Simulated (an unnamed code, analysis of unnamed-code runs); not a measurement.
## N_C-V_Si in SiC (F-43m), charge 0

Wanted: the geometry of N_C-V_Si at charge 0 in SiC (F-43m), and the states that it brings. We take a cell of 64 host atoms with 1 site emptied and 1 N put on a site of the host.

Program: the unnamed code. Level of theory: plane-wave PAW DFT, r2SCAN; relaxation and single points of a defect supercell. Results are calculated unless marked as measured.

## 1. Set-up

The cell holds 63 atoms: 31 Si, 31 C and 1 N. Cell: a = 8.713 Å, b = 8.713 Å, c = 8.713 Å, α = 90.0°, β = 90.0°, γ = 90.0°. It derives from SiC (space group F-43m). Nearest the centre at fractional (0.500, 0.500, 0.500): C31 at 1.89 Å, C53 at 1.89 Å, C46 at 1.89 Å, N8 at 1.89 Å, Si59 at 3.08 Å, Si50 at 3.08 Å, Si28 at 3.08 Å, Si57 at 3.08 Å.

The host's dielectric constants go in as inputs: 7.01 for the electrons alone, 10.34 with the ions, computed on the host (DFPT, PBEsol, on the LDA cell), and a cell off the functional's own equilibrium shifts the ionic part.

The cell's shortest repeat is 8.7 Å.

Spin is on, and the cell's moment is fixed at 1 μB.

## 2. Relaxing the atoms, r2SCAN

Random displacements of about 0.05 Å break the site symmetry at the start, so that the relaxation can reach a distorted minimum if there is one. Forces are taken at the zone centre alone. The electron count is odd, so at least one spin is unpaired; this run locks the moment at 1 μB.

The input, q0_M1.relax_smeared/input.yaml:

```yaml
crystal:
  lattice:
    - [8.71312299, 0.0, 0.0]
    - [0.0, 0.0, -8.71312299]
    - [0.0, 8.71312299, 0.0]
  atoms:
    - { symbol: Si, position: [0.0, 0.0, 0.0] }
    - { symbol: Si, position: [0.0, 0.25, 0.25] }
    - { symbol: Si, position: [0.25, 0.0, 0.25] }
    - { symbol: Si, position: [0.25, 0.25, 0.0] }
    - { symbol: C, position: [0.125, 0.125, 0.375] }
    - { symbol: C, position: [0.125, 0.375, 0.125] }
    - { symbol: C, position: [0.375, 0.125, 0.125] }
    - { symbol: "N", position: [0.375, 0.375, 0.375] }
    - { symbol: Si, position: [0.0, 0.0, 0.5] }
    - { symbol: Si, position: [0.0, 0.25, 0.75] }
    - { symbol: Si, position: [0.25, 0.0, 0.75] }
    - { symbol: Si, position: [0.25, 0.25, 0.5] }
    - { symbol: C, position: [0.125, 0.125, 0.875] }
    - { symbol: C, position: [0.125, 0.375, 0.625] }
    - { symbol: C, position: [0.375, 0.125, 0.625] }
    - { symbol: C, position: [0.375, 0.375, 0.875] }
    - { symbol: Si, position: [0.0, 0.5, 0.0] }
    - { symbol: Si, position: [0.0, 0.75, 0.25] }
    - { symbol: Si, position: [0.25, 0.5, 0.25] }
    - { symbol: Si, position: [0.25, 0.75, 0.0] }
    - { symbol: C, position: [0.125, 0.625, 0.375] }
    - { symbol: C, position: [0.125, 0.875, 0.125] }
    - { symbol: C, position: [0.375, 0.625, 0.125] }
    - { symbol: C, position: [0.375, 0.875, 0.375] }
    - { symbol: Si, position: [0.0, 0.5, 0.5] }
    - { symbol: Si, position: [0.0, 0.75, 0.75] }
    - { symbol: Si, position: [0.25, 0.5, 0.75] }
    - { symbol: Si, position: [0.25, 0.75, 0.5] }
    - { symbol: C, position: [0.125, 0.625, 0.875] }
    - { symbol: C, position: [0.125, 0.875, 0.625] }
    - { symbol: C, position: [0.375, 0.625, 0.625] }
    - { symbol: C, position: [0.375, 0.875, 0.875] }
    - { symbol: Si, position: [0.5, 0.0, 0.0] }
    - { symbol: Si, position: [0.5, 0.25, 0.25] }
    - { symbol: Si, position: [0.75, 0.0, 0.25] }
    - { symbol: Si, position: [0.75, 0.25, 0.0] }
    - { symbol: C, position: [0.625, 0.125, 0.375] }
    - { symbol: C, position: [0.625, 0.375, 0.125] }
    - { symbol: C, position: [0.875, 0.125, 0.125] }
    - { symbol: C, position: [0.875, 0.375, 0.375] }
    - { symbol: Si, position: [0.5, 0.0, 0.5] }
    - { symbol: Si, position: [0.5, 0.25, 0.75] }
    - { symbol: Si, position: [0.75, 0.0, 0.75] }
    - { symbol: Si, position: [0.75, 0.25, 0.5] }
    - { symbol: C, position: [0.625, 0.125, 0.875] }
    - { symbol: C, position: [0.625, 0.375, 0.625] }
    - { symbol: C, position: [0.875, 0.125, 0.625] }
    - { symbol: C, position: [0.875, 0.375, 0.875] }
    - { symbol: Si, position: [0.5, 0.5, 0.0] }
    - { symbol: Si, position: [0.5, 0.75, 0.25] }
    - { symbol: Si, position: [0.75, 0.5, 0.25] }
    - { symbol: Si, position: [0.75, 0.75, 0.0] }
    - { symbol: C, position: [0.625, 0.625, 0.375] }
    - { symbol: C, position: [0.625, 0.875, 0.125] }
    - { symbol: C, position: [0.875, 0.625, 0.125] }
    - { symbol: C, position: [0.875, 0.875, 0.375] }
    - { symbol: Si, position: [0.5, 0.75, 0.75] }
    - { symbol: Si, position: [0.75, 0.5, 0.75] }
    - { symbol: Si, position: [0.75, 0.75, 0.5] }
    - { symbol: C, position: [0.625, 0.625, 0.875] }
    - { symbol: C, position: [0.625, 0.875, 0.625] }
    - { symbol: C, position: [0.875, 0.625, 0.625] }
    - { symbol: C, position: [0.875, 0.875, 0.875] }
  host:
    repeats: [2, 2, 2]
    atoms:
      - { symbol: Si, position: [0.0, 0.0, 0.0] }
      - { symbol: Si, position: [0.0, 0.5, 0.5] }
      # ... 6 more atoms of the perfect host
basis:
  ecutwfc: 500
  xc_grid: 2
hamiltonian:
  xc: r2scan
kpoints:
  mp_grid: { grid: [1, 1, 1] }
magnetization:
  spin_polarized: true
  initial_magnetization: 1
  spin_locking: { lock_magnetization: hard }
scf:
  occupations: { method: fermi_dirac, width: 0.01 }
  max_iter: 60
output:
  forces: true
  charged_corrections:
    epsilon: 7.01
    static_epsilon: 10.34
    defect_position: [0.5, 0.5, 0.5]
relax:
  f_tol: 0.01
  max_steps: 80
  random_displacement: { amplitude: 0.05, seed: 9487 }
checkpoint:
  write: "../q0_M1.relax_smeared.run"
  compress: false
  write_wavefunctions: true
  write_every: 100000
```

Started as:

```bash
dft run input.yaml --threads 4 --pin off --max-ram 8478MiB --backend cpu --events-out ev --progress --plain --runs-dir out
```

Numbers of over 12 decimals in the logs are rounded to 6 here.

The program printed:

```text
[... repeated set-up lines and file paths are left out, and long positions are rounded to six places ...]
Warning: This run holds its total moment fixed (magnetization.spin_locking.lock_magnetization: hard) and mixes its density by anderson or broyden (scf.mixing.algorithm, typed or taken by auto). [...]
Engine: dft, aarch64-unknown-linux-gnu
Pseudopotentials: kind: paw
Pseudopotential: Si, paw, valence charge 4, recommended cutoff 500 eV (meta_gga), Si.paw
Pseudopotential: C, paw, valence charge 4, recommended cutoff 500 eV (meta_gga), C.paw
Pseudopotential: N, paw, valence charge 5, recommended cutoff 500 eV (meta_gga), N.paw
Functional definition: r2SCAN
  parameter k0 = 0.174
  parameter k1 = 0.065
  parameter a1 = 4.9479
  exchange = r2scan_x(k0 = k0, k1 = k1, a1 = a1)
  correlation = r2scan_c
Crystal: 63 atoms, lattice volume = 661.487 Å³
Basis set: ecut = 500 eV, 16831 PW (Γ), exchange–correlation on 128×128×128 points (8 copies of the dense FFT grid, shifted against one another)
Bands: 190, of which v1, the nominal top of the filled ones, is band 127 counted from 1 (126 counted from 0)
Symmetry: 1 space group operations
k-points: 1
Non-local potential: Si, projectors of the file, l = 0: 2, l = 1: 2, l = 2: 2
Non-local potential: C, projectors of the file, l = 0: 2, l = 1: 2, l = 2: 1
Non-local potential: N, projectors of the file, l = 0: 2, l = 1: 2, l = 2: 1
PAW form: soft (Blöchl's): semilocal exchange-correlation on the pseudo side does not see the compensation charge
PAW frozen core: Si, regenerated for the run's functional (the file was generated under x = pbe(κ = 0.804, μ = 0.219515), c = pbe(β = 0.066725))
PAW frozen core: C, regenerated for the run's functional (the file was generated under x = pbe(κ = 0.804, μ = 0.219515), c = pbe(β = 0.066725))
PAW frozen core: N, regenerated for the run's functional (the file was generated under x = pbe(κ = 0.804, μ = 0.219515), c = pbe(β = 0.066725))
PAW one-centre angular grid: Si, 302 points (default); XC on 160 Gauss nodes
PAW one-centre angular grid: C, 302 points (default); XC on 239 of its mesh's 2573 points in the sphere
PAW one-centre angular grid: N, 302 points (default); XC on 160 Gauss nodes
Initial density: superposition of atomic densities (chi_scale 0.1, normalization cell, long waves kept (reshape's long-wave potential 0.29 eV rms))
Starting moments: Σ|m| = 1 μB on 63 of 63 sites
Initial wavefunctions: pseudopotential atomic-orbital guess
Functional: x = r2scan, c = r2scan; τ floored in thin density (d = 2e-4 eV/Å³)
SCF iter   1: F=—  HF=-28049.472682 eV  |F-HF|=—  |Δ(HF+E_count)|=         —  Δρ=7.55e-2 (↑7.55e-2 ↓7.50e-2)  dr2=2.01e2  dr2_τ=4.82e0  dr2_m=1.91e-1  M=1.000 μB ∫|m|=1.015 μB  β_m=1.20  ethr=3.10e-3  ⟨swp⟩=6.0  Hψ=1742  notcnv=0  defer=60
preconditioner: auto → Resta (q_TF=auto, 2.324 Å⁻¹)  ε∞=3.9  [insulator: Δε(μ)=0.095 eV  Ē_g=13.470 eV  σ=0.010 eV  W_gap=0.98  n_scr=146 (ndim 8)  ℏωp=23.0 eV  f_vac=0.000  D(μ)=1.70/eV (n_scr^D=0)  ε∞_Penn≈3.9]
spin=Collinear: Resta preconditioning applied to the charge; magnetization (m = ρ↑ − ρ↓) channel mixes plain (no charge-response kernel on spin).
SCF iter   2: F=—  HF=-28016.652274 eV  |F-HF|=—  |Δ(HF+E_count)|=    3.28e1  Δρ=4.41e-2 (↑4.41e-2 ↓4.40e-2)  dr2=6.11e1  dr2_τ=7.13e-1  dr2_m=1.16e-2  M=1.000 μB ∫|m|=1.205 μB  β_m=1.20  ethr=3.10e-3  ⟨swp⟩=3.0  Hψ=718  notcnv=0  defer=114  κ⁻¹=1.0e0(r=1)
SCF iter   3: F=—  HF=-28006.162959 eV  |F-HF|=—  |Δ(HF+E_count)|=    1.05e1  Δρ=2.31e-2 (↑2.31e-2 ↓2.30e-2)  dr2=1.43e1  dr2_τ=1.62e-1  dr2_m=1.58e-2  M=1.000 μB ∫|m|=1.511 μB  β_m=1.20  ethr=3.10e-3  ⟨swp⟩=3.0  Hψ=707  notcnv=0  defer=114  κ⁻¹=2.0e-1(r=2)
SCF iter   4: F=—  HF=-28005.514659 eV  |F-HF|=—  |Δ(HF+E_count)|=   6.48e-1  Δρ=1.22e-2 (↑1.22e-2 ↓1.21e-2)  dr2=2.38e0  dr2_τ=1.90e-2  dr2_m=5.93e-2  M=1.000 μB ∫|m|=2.382 μB  β_m=1.20  ethr=3.10e-3  ⟨swp⟩=2.0  Hψ=532  notcnv=0  defer=114  κ⁻¹=8.4e-3(r=3)
SCF iter   5: F=—  HF=-28005.906430 eV  |F-HF|=—  |Δ(HF+E_count)|=   3.92e-1  Δρ=6.74e-3 (↑6.72e-3 ↓6.74e-3)  dr2=7.23e-1  dr2_τ=4.59e-3  dr2_m=2.42e-3  M=1.000 μB ∫|m|=2.865 μB  β_m=1.20  ethr=9.40e-4  ⟨swp⟩=3.0  Hψ=666  notcnv=0  defer=114  κ⁻¹=3.7e-3(r=4)
SCF iter   6: F=—  HF=-28006.002904 eV  |F-HF|=—  |Δ(HF+E_count)|=   9.65e-2  Δρ=2.69e-3 (↑2.67e-3 ↓2.69e-3)  dr2=1.16e-1  dr2_τ=1.89e-3  dr2_m=1.56e-2  M=1.000 μB ∫|m|=3.022 μB  β_m=1.20  ethr=2.86e-4  ⟨swp⟩=3.5  Hψ=507  notcnv=0  defer=114  κ⁻¹=5.2e-4(r=5)
SCF iter   7: F=—  HF=-28006.055872 eV  |F-HF|=—  |Δ(HF+E_count)|=   5.30e-2  Δρ=7.25e-4 (↑7.25e-4 ↓7.22e-4)  dr2=9.73e-3  dr2_τ=1.16e-4  dr2_m=4.47e-4  M=1.000 μB ∫|m|=2.876 μB  β_m=1.20  ethr=4.57e-5  ⟨swp⟩=4.0  Hψ=634  notcnv=0  defer=114  κ⁻¹=1.3e-4(r=6)
SCF iter   8: F=—  HF=-28006.058390 eV  |F-HF|=—  |Δ(HF+E_count)|=   2.52e-3  Δρ=4.69e-4 (↑4.58e-4 ↓4.69e-4)  dr2=3.40e-3  dr2_τ=2.90e-5  dr2_m=3.04e-5  M=1.000 μB ∫|m|=2.880 μB  β_m=1.20  ethr=3.85e-6  ⟨swp⟩=2.5  Hψ=573  notcnv=0  defer=118  κ⁻¹=1.4e-5(r=7)
SCF iter   9: F=—  HF=-28006.059011 eV  |F-HF|=—  |Δ(HF+E_count)|=   6.21e-4  Δρ=2.43e-4 (↑2.37e-4 ↓2.43e-4)  dr2=9.06e-4  dr2_τ=8.96e-6  dr2_m=1.88e-5  M=1.000 μB ∫|m|=2.881 μB  β_m=1.20  ethr=1.34e-6  ⟨swp⟩=2.0  Hψ=522  notcnv=0  defer=118  κ⁻¹=2.6e-6(r=8)
SCF iter  10: F=—  HF=-28006.060033 eV  |F-HF|=—  |Δ(HF+E_count)|=   1.02e-3  Δρ=8.63e-5 (↑8.63e-5 ↓8.48e-5)  dr2=1.45e-4  dr2_τ=9.57e-7  dr2_m=9.24e-7  M=1.000 μB ∫|m|=2.884 μB  β_m=1.20  ethr=3.58e-7  ⟨swp⟩=2.0  Hψ=513  notcnv=0  defer=118  κ⁻¹=2.2e-6(r=8)
SCF iter  11: F=—  HF=-28006.060083 eV  |F-HF|=—  |Δ(HF+E_count)|=   4.98e-5  Δρ=3.04e-5 (↑2.73e-5 ↓3.04e-5)  dr2=1.74e-5  dr2_τ=1.69e-7  dr2_m=4.16e-7  M=1.000 μB ∫|m|=2.883 μB  β_m=1.20  ethr=5.72e-8  ⟨swp⟩=2.0  Hψ=513  notcnv=0  defer=118  κ⁻¹=1.7e-6(r=8)
SCF iter  12: F=—  HF=-28006.060085 eV  |F-HF|=—  |Δ(HF+E_count)|=   2.71e-6  Δρ=1.30e-5 (↑1.30e-5 ↓1.21e-5)  dr2=2.91e-6  dr2_τ=2.08e-8  dr2_m=7.03e-8  M=1.000 μB ∫|m|=2.882 μB  β_m=1.20  ethr=6.89e-9  ⟨swp⟩=2.0  Hψ=498  notcnv=0  defer=118  κ⁻¹=1.2e-6(r=8)
SCF iter  13: F=-28006.060084 eV  HF=-28006.060085 eV  |F-HF|=9.57e-8  |Δ(HF+E_count)|=   6.61e-7  Δρ=6.75e-6 (↑6.58e-6 ↓6.75e-6)  dr2=8.33e-7  dr2_τ=6.47e-9  dr2_m=1.34e-8  M=1.000 μB ∫|m|=2.882 μB  ethr=9.88e-10  ⟨swp⟩=3.5  Hψ=895  notcnv=0
SCF 1 converged in 13 iterations: F = -28006.060084 eV  dr2 = 8.33e-7
  greatest PAW one-centre occupation: 0.794 electrons in one spin orbital (limit 2), on the N atom at site 7 (counted from 0), in its partial waves of l = 0
relax step   1: F+E_penalty+E_count = -28006.06008447 eV  Δ(F+E_penalty+E_count) = +0.000e0 eV  max|allowed force component| = 2.060e0 eV/Å  Δτ_max = 0.0000 Å  (13 SCF iters, dr2 threshold 2.50e-6 eV, accepted)
[... the SCF cycles and remarks between the steps are left out from here to the last step ...]
relax step   2: F+E_penalty+E_count = -28008.35005662 eV  Δ(F+E_penalty+E_count) = -2.290e0 eV  max|allowed force component| = 1.259e0 eV/Å  Δτ_max = 0.1951 Å  (8 SCF iters, dr2 threshold 1.00e-4 eV, accepted)
relax step   3: F+E_penalty+E_count = -28009.06180375 eV  Δ(F+E_penalty+E_count) = -7.117e-1 eV  max|allowed force component| = 7.859e-2 eV/Å  Δτ_max = 0.0999 Å  (7 SCF iters, dr2 threshold 9.91e-5 eV, accepted)
relax step   4: F+E_penalty+E_count = -28009.06288185 eV  Δ(F+E_penalty+E_count) = -1.078e-3 eV  max|allowed force component| = 6.367e-2 eV/Å  Δτ_max = 0.0146 Å  (8 SCF iters, dr2 threshold 3.86e-7 eV, accepted)
relax step   5: F+E_penalty+E_count = -28009.06473946 eV  Δ(F+E_penalty+E_count) = -1.858e-3 eV  max|allowed force component| = 4.046e-3 eV/Å  Δτ_max = 0.0067 Å  (7 SCF iters, dr2 threshold 2.53e-7 eV, accepted)
iter 1 solved again at ethr=2.76e-11 eV; its pass at ethr=3.10e-3 eV (dr2=6.97e-8 eV) is discarded
SCF iter   1: F=—  HF=-28009.064739 eV  |F-HF|=—  |Δ(HF+E_count)|=         —  Δρ=1.87e-6 (↑1.87e-6 ↓1.77e-6)  dr2=6.96e-8  dr2_τ=4.72e-10  dr2_m=6.14e-10  M=1.000 μB ∫|m|=2.921 μB  β_m=1.20  ethr=2.76e-11  ⟨swp⟩=1.0  Hψ=1058  notcnv=0  defer=118
SCF iter   2: F=-28009.064739 eV  HF=-28009.064739 eV  |F-HF|=1.15e-8  |Δ(HF+E_count)|=   1.14e-8  Δρ=1.33e-6 (↑1.33e-6 ↓1.33e-6)  dr2=3.74e-8  dr2_τ=2.23e-10  dr2_m=2.71e-11  M=1.000 μB ∫|m|=2.921 μB  ethr=2.75e-11  ⟨swp⟩=2.5  Hψ=658  notcnv=0
SCF 6 converged in 2 iterations: F = -28009.064739 eV  dr2 = 3.74e-8
relax step   6: F+E_penalty+E_count = -28009.06473947 eV  Δ(F+E_penalty+E_count) = -1.077e-8 eV  max|allowed force component| = 4.026e-3 eV/Å  Δτ_max = 0.0000 Å  (2 SCF iters, accepted)
NSCF: frozen V_eff on 1 k-points
the band table was solved once a step of the walk had ended and its energy, with any forces and stress, was formed, with the checks that follow a solve (2080 applications of the Hamiltonian). They found nothing against the state; [...]
iter 1 solved again at ethr=1.48e-11 eV; its pass at ethr=3.10e-3 eV (dr2=3.75e-8 eV) is discarded
SCF iter   1: F=—  HF=-28009.064739 eV  |F-HF|=—  |Δ(HF+E_count)|=         —  Δρ=1.33e-6 (↑1.33e-6 ↓1.33e-6)  dr2=3.72e-8  dr2_τ=2.23e-10  dr2_m=2.69e-11  M=1.000 μB ∫|m|=2.921 μB  β_m=1.20  ethr=1.48e-11  ⟨swp⟩=1.0  Hψ=1058  notcnv=0
SCF iter   2: F=-28009.064739 eV  HF=-28009.064739 eV  |F-HF|=8.74e-9  |Δ(HF+E_count)|=   7.04e-9  Δρ=1.01e-6 (↑1.00e-6 ↓1.01e-6)  dr2=2.14e-8  dr2_τ=1.24e-10  dr2_m=4.42e-12  M=1.000 μB ∫|m|=2.921 μB  ethr=1.47e-11  ⟨swp⟩=2.0  Hψ=641  notcnv=0
SCF 7 converged in 2 iterations: F = -28009.064739 eV  dr2 = 2.14e-8
NSCF: frozen V_eff on 1 k-points
the band table was solved once a step of the walk had ended and its energy, with any forces and stress, was formed, with the checks that follow a solve (1450 applications of the Hamiltonian). They found nothing against the state; [...]
SCF converged after 2 iterations
Stability not checked: this state was not tested for a lower state beside it, because the mixer in use, unlike msr1, does not test its closes by its own steps (another_mixer; see scf.mixing.algorithm and scf.lower_state_search)
Magnetization: 1.0000 μB (127.0000 up, 126.0000 down)
Absolute magnetization: 2.9267 μB (∫|ρ↑−ρ↓|, with the PAW one-centre terms)
Spin contamination: 0.7549 ħ² per cell (⟨S²⟩ above its minimum at these occupations)
Per-site moments (μB) at R_I (Å): [(-7.524194546785064e-6, 0.776421), (-2.2745289869789863e-5, 0.776889), (-2.2745912105391862e-5, 0.776846), [... 60 left out ...]
Free energy (F): -28009.064739 eV
Harris-Foulkes:  -28009.064739 eV  (|F-HF|=8.74e-9)
Internal energy: -28009.064739 eV  (E = F + TS)
E sigma→0 (E₀):  -28009.064739 eV
Fermi energy:    9.866707 (↑ 9.985320, ↓ 9.808890) eV
--- Per-component energies (eV) ---
  E_band       = 728.116411
  E_kinetic    = 4358.534937
  E_local      = -3688.104812  (includes V_loc(G=0)·N_el)
  E_nonlocal   = 1603.946714
  E_hartree    = 1169.860296
  E_xc         = -3199.139977
  E_vxc        = -3758.041728  (∫ρ·V_xc dr)
  E_paw        = -19359.496626  (= ΣΔE_a)
  E_vpaw       = -305.251030  (= ΣTr[D̂ρ^β])
  E_aug_tail   = 0.000274  (compensation charges beyond the density's cutoff)
  E_vtau       = 177.311151  (kinetic-family band-sum trace: ∫τ·v_τ [+ j·A + Jᵃ·Aᵃ] dr)
  E_ewald      = -8891.498572
  E_core_change = -3.166973  (= ΣΔE_core)
  E_smearing   = -0.000000  (= −TS)
  E_closure    = 0.000000  (closes the sum)
  Σ components = -28009.064739   (vs F -28009.064739, Δ=0.00e0)
--- Forces (eV/Å), atoms counted from 1 ---
  atom   1  Si     0.00034272     0.00099492    -0.00124786
  atom   2  Si     0.00267853     0.00133426     0.00058964
  [... 5 atoms left out ...]
  atom   8  N      0.00053431    -0.00089434    -0.00123287
  [... 3 atoms left out ...]
  atom  12  Si    -0.00041674     0.00023737     0.00031190
  [... 6 atoms left out ...]
  atom  19  Si    -0.00008913     0.00029286     0.00066194
  [... 7 atoms left out ...]
  atom  27  Si     0.00095210     0.00054740     0.00031706
  atom  28  Si     0.00109376     0.00203347    -0.00105347
  [... 2 atoms left out ...]
  atom  31  C     -0.00260837    -0.00000883    -0.00020461
  [... 12 atoms left out ...]
  atom  44  Si    -0.00062183     0.00103215    -0.00315677
  [... 1 atom left out ...]
  atom  46  C      0.00005253     0.00144394     0.00151245
  [... 3 atoms left out ...]
  atom  50  Si     0.00170350     0.00226915    -0.00068520
  [... 2 atoms left out ...]
  atom  53  C      0.00026586    -0.00212950    -0.00017217
  [... 10 atoms left out ...]
  max |Σ_I F_I| component: 2.79e-3 eV/Å
--- Band table (eV) ---
  k-point 0 ↑: bands = ["-7.7143", "-6.8197", "-5.5043", "-5.4933", [... 182 left out ...] "18.5588", "18.5712", "18.6232", "18.6328"]
  k-point 0 ↓: bands = ["-7.6910", "-6.7978", "-5.4887", "-5.4827", [... 182 left out ...] "18.5713", "18.5951", "18.6364", "18.6436"]
--- Relaxed structure (6 steps of the walk, 6 accepted, 0 SCFs on fresh bases) ---
  F+E_penalty+E_count = -28009.06473947 eV   max|allowed force component| = 4.026e-3 eV/Å
  atoms:
    - { symbol: Si, position: [-0.000254, -0.000728, 3.1291350915116347e-6] }
    - { symbol: Si, position: [-0.000274, 0.248729, 0.249424] }
    [... 5 atoms left out ...]
    - { symbol: N, position: [0.359038, 0.358565, 0.359512] }
    [... 3 atoms left out ...]
    - { symbol: Si, position: [0.251131, 0.250655, 0.495019] }
    [... 6 atoms left out ...]
    - { symbol: Si, position: [0.251235, 0.494345, 0.251655] }
    [... 7 atoms left out ...]
    - { symbol: Si, position: [0.250371, 0.497735, 0.749535] }
    - { symbol: Si, position: [0.249673, 0.749814, 0.498720] }
    [... 2 atoms left out ...]
    - { symbol: C, position: [0.361496, 0.639849, 0.639532] }
    [... 12 atoms left out ...]
    - { symbol: Si, position: [0.750296, 0.249195, 0.498727] }
    [... 1 atom left out ...]
    - { symbol: C, position: [0.640304, 0.361013, 0.639525] }
    [... 3 atoms left out ...]
    - { symbol: Si, position: [0.497612, 0.749170, 0.250747] }
    [... 2 atoms left out ...]
    - { symbol: C, position: [0.639350, 0.638891, 0.362864] }
    [... 10 atoms left out ...]
```

Run time: 88 s. Hardware: 4 threads of Arm Neoverse V1, shared host; peak memory 1.4 GiB; 5.7 min of CPU time.

The steps of the relaxation:

| step | energy less that of the first step (eV) | largest force component (eV/Å) |
| --- | --- | --- |
| 1 | 0.0000 | 2.0605 |
| 2 | -2.2900 | 1.2590 |
| 3 | -3.0017 | 0.0786 |
| 4 | -3.0028 | 0.0637 |
| 5 | -3.0047 | 0.0040 |
| 6 | -3.0047 | 0.0040 |

The atoms that moved most (Å, from the sites as typed, ahead of the random displacement, the mean shift of all atoms taken out):

| atom | dx | dy | dz | length |
| --- | --- | --- | --- | --- |
| N8 | -0.138 | -0.136 | 0.138 | 0.238 |
| C31 | -0.116 | 0.126 | -0.135 | 0.218 |
| C46 | 0.135 | 0.126 | 0.116 | 0.218 |
| C53 | 0.126 | -0.107 | -0.126 | 0.208 |
| Si34 | -0.044 | 0.014 | -0.012 | 0.047 |
| Si19 | 0.012 | 0.014 | 0.044 | 0.047 |
| Si12 | 0.011 | -0.044 | -0.011 | 0.047 |
| C38 | -0.024 | 0.020 | 0.002 | 0.032 |

The largest force component ends at 0.0040 eV/Å, within the tolerance of 0.01 eV/Å. The energy fell by 3.00 eV, counted from the randomly displaced start.

Neighbours of the ideal centre at the end:

| atom | distance (Å) |
| --- | --- |
| C53 | 2.090 |
| C31 | 2.102 |
| C46 | 2.107 |
| N8 | 2.127 |
| Si19 | 3.063 |
| Si34 | 3.066 |
| Si12 | 3.070 |
| Si50 | 3.071 |
| Si51 | 3.074 |
| Si27 | 3.075 |
| Si42 | 3.078 |
| Si28 | 3.081 |
| Si44 | 3.087 |
| Si57 | 3.092 |
| Si59 | 3.093 |
| Si58 | 3.094 |

(Part 1 of 2 ends here.)

[Logs are printed without paths, hosts, clocks, repeated set-up lines and the standing remarks that a program may print on its own settings, such as how far it seeks lower states.]

[Hosts, paths, dates, database ids (printed as entryN), source tags and the programs' standing remarks are cut or masked in the printed files.]

[A defect's name tells the site on which it was built; relaxed atoms can leave that site.]

[For some hosts the program warned that the k-mesh of the response run may be too coarse for force constants and the static dielectric constant; such warnings are not shown here.]
